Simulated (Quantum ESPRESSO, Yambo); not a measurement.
An input for Yambo 5.3.0 (SiC (Moissanite)):

```
HF_and_locXC
gw0
dyson
ppa
em1d
rim_cut
RandQpts= 1000000
RandGvec= 1 RL
EXXRLvcs= 74 Ry
VXCRLvcs= 296 Ry
Chimod= "HARTREE"
% BndsRnXp
 1 | 101 |
%
NGsBlkXp= 9.5 Ry
% LongDrXp
 1 | 1 | 1 |
%
% GbndRnge
 1 | 101 |
%
DysSolver= "n"
ExtendOut
PPAPntXp= 27.21138 eV
% QPkrange
 1 | 10 | 1 | 14 |
%
GfnQPdb= "E < ./gw1/ndb.QP"
```

```sh
OMP_NUM_THREADS=1 mpirun -n 4 yambo -F gw2.in -J gw2,gw1_W -C gw2 > gw2.log
```

The stored states that it reads are on a 3×3×4 mesh. It takes space group P6_3mc (No. 186, hexagonal). The conventional cell has a = 3.076 Å, b = 3.076 Å, c = 5.048 Å, α = 90.00°, β = 90.00°, γ = 120.00°. Nearest to Si lie 4 C at 1.87 to 1.94 Å. Nearest to C lie 4 Si at 1.87 to 1.94 Å. Farther neighbours are not listed.

How long will it take on 4 MPI ranks of Arm Neoverse V1, shared host, and how much memory?

It took 2.3 min; on shared hardware allow 68 s to 4.6 min. Peak host memory was 1.5 GiB.

The screening grows as filled bands × empty bands × pairs of k points, times the square of the screening basis for the matrix.

[Paths, hosts, dates, memory and timing lines, banners, echoed tables and standing remarks are left out of the program output.]

[Logs are printed without paths, hosts, clocks, repeated set-up lines and the standing remarks that a program may print on its own settings, such as how far it seeks lower states.]

[Runs of the session that timed out or met a known fault of the program may be left out.]

[Hosts, paths, dates, database ids (printed as entryN), source tags and the programs' standing remarks are cut or masked in the printed files.]

[This study's Quantum ESPRESSO runs used version 7.5.]
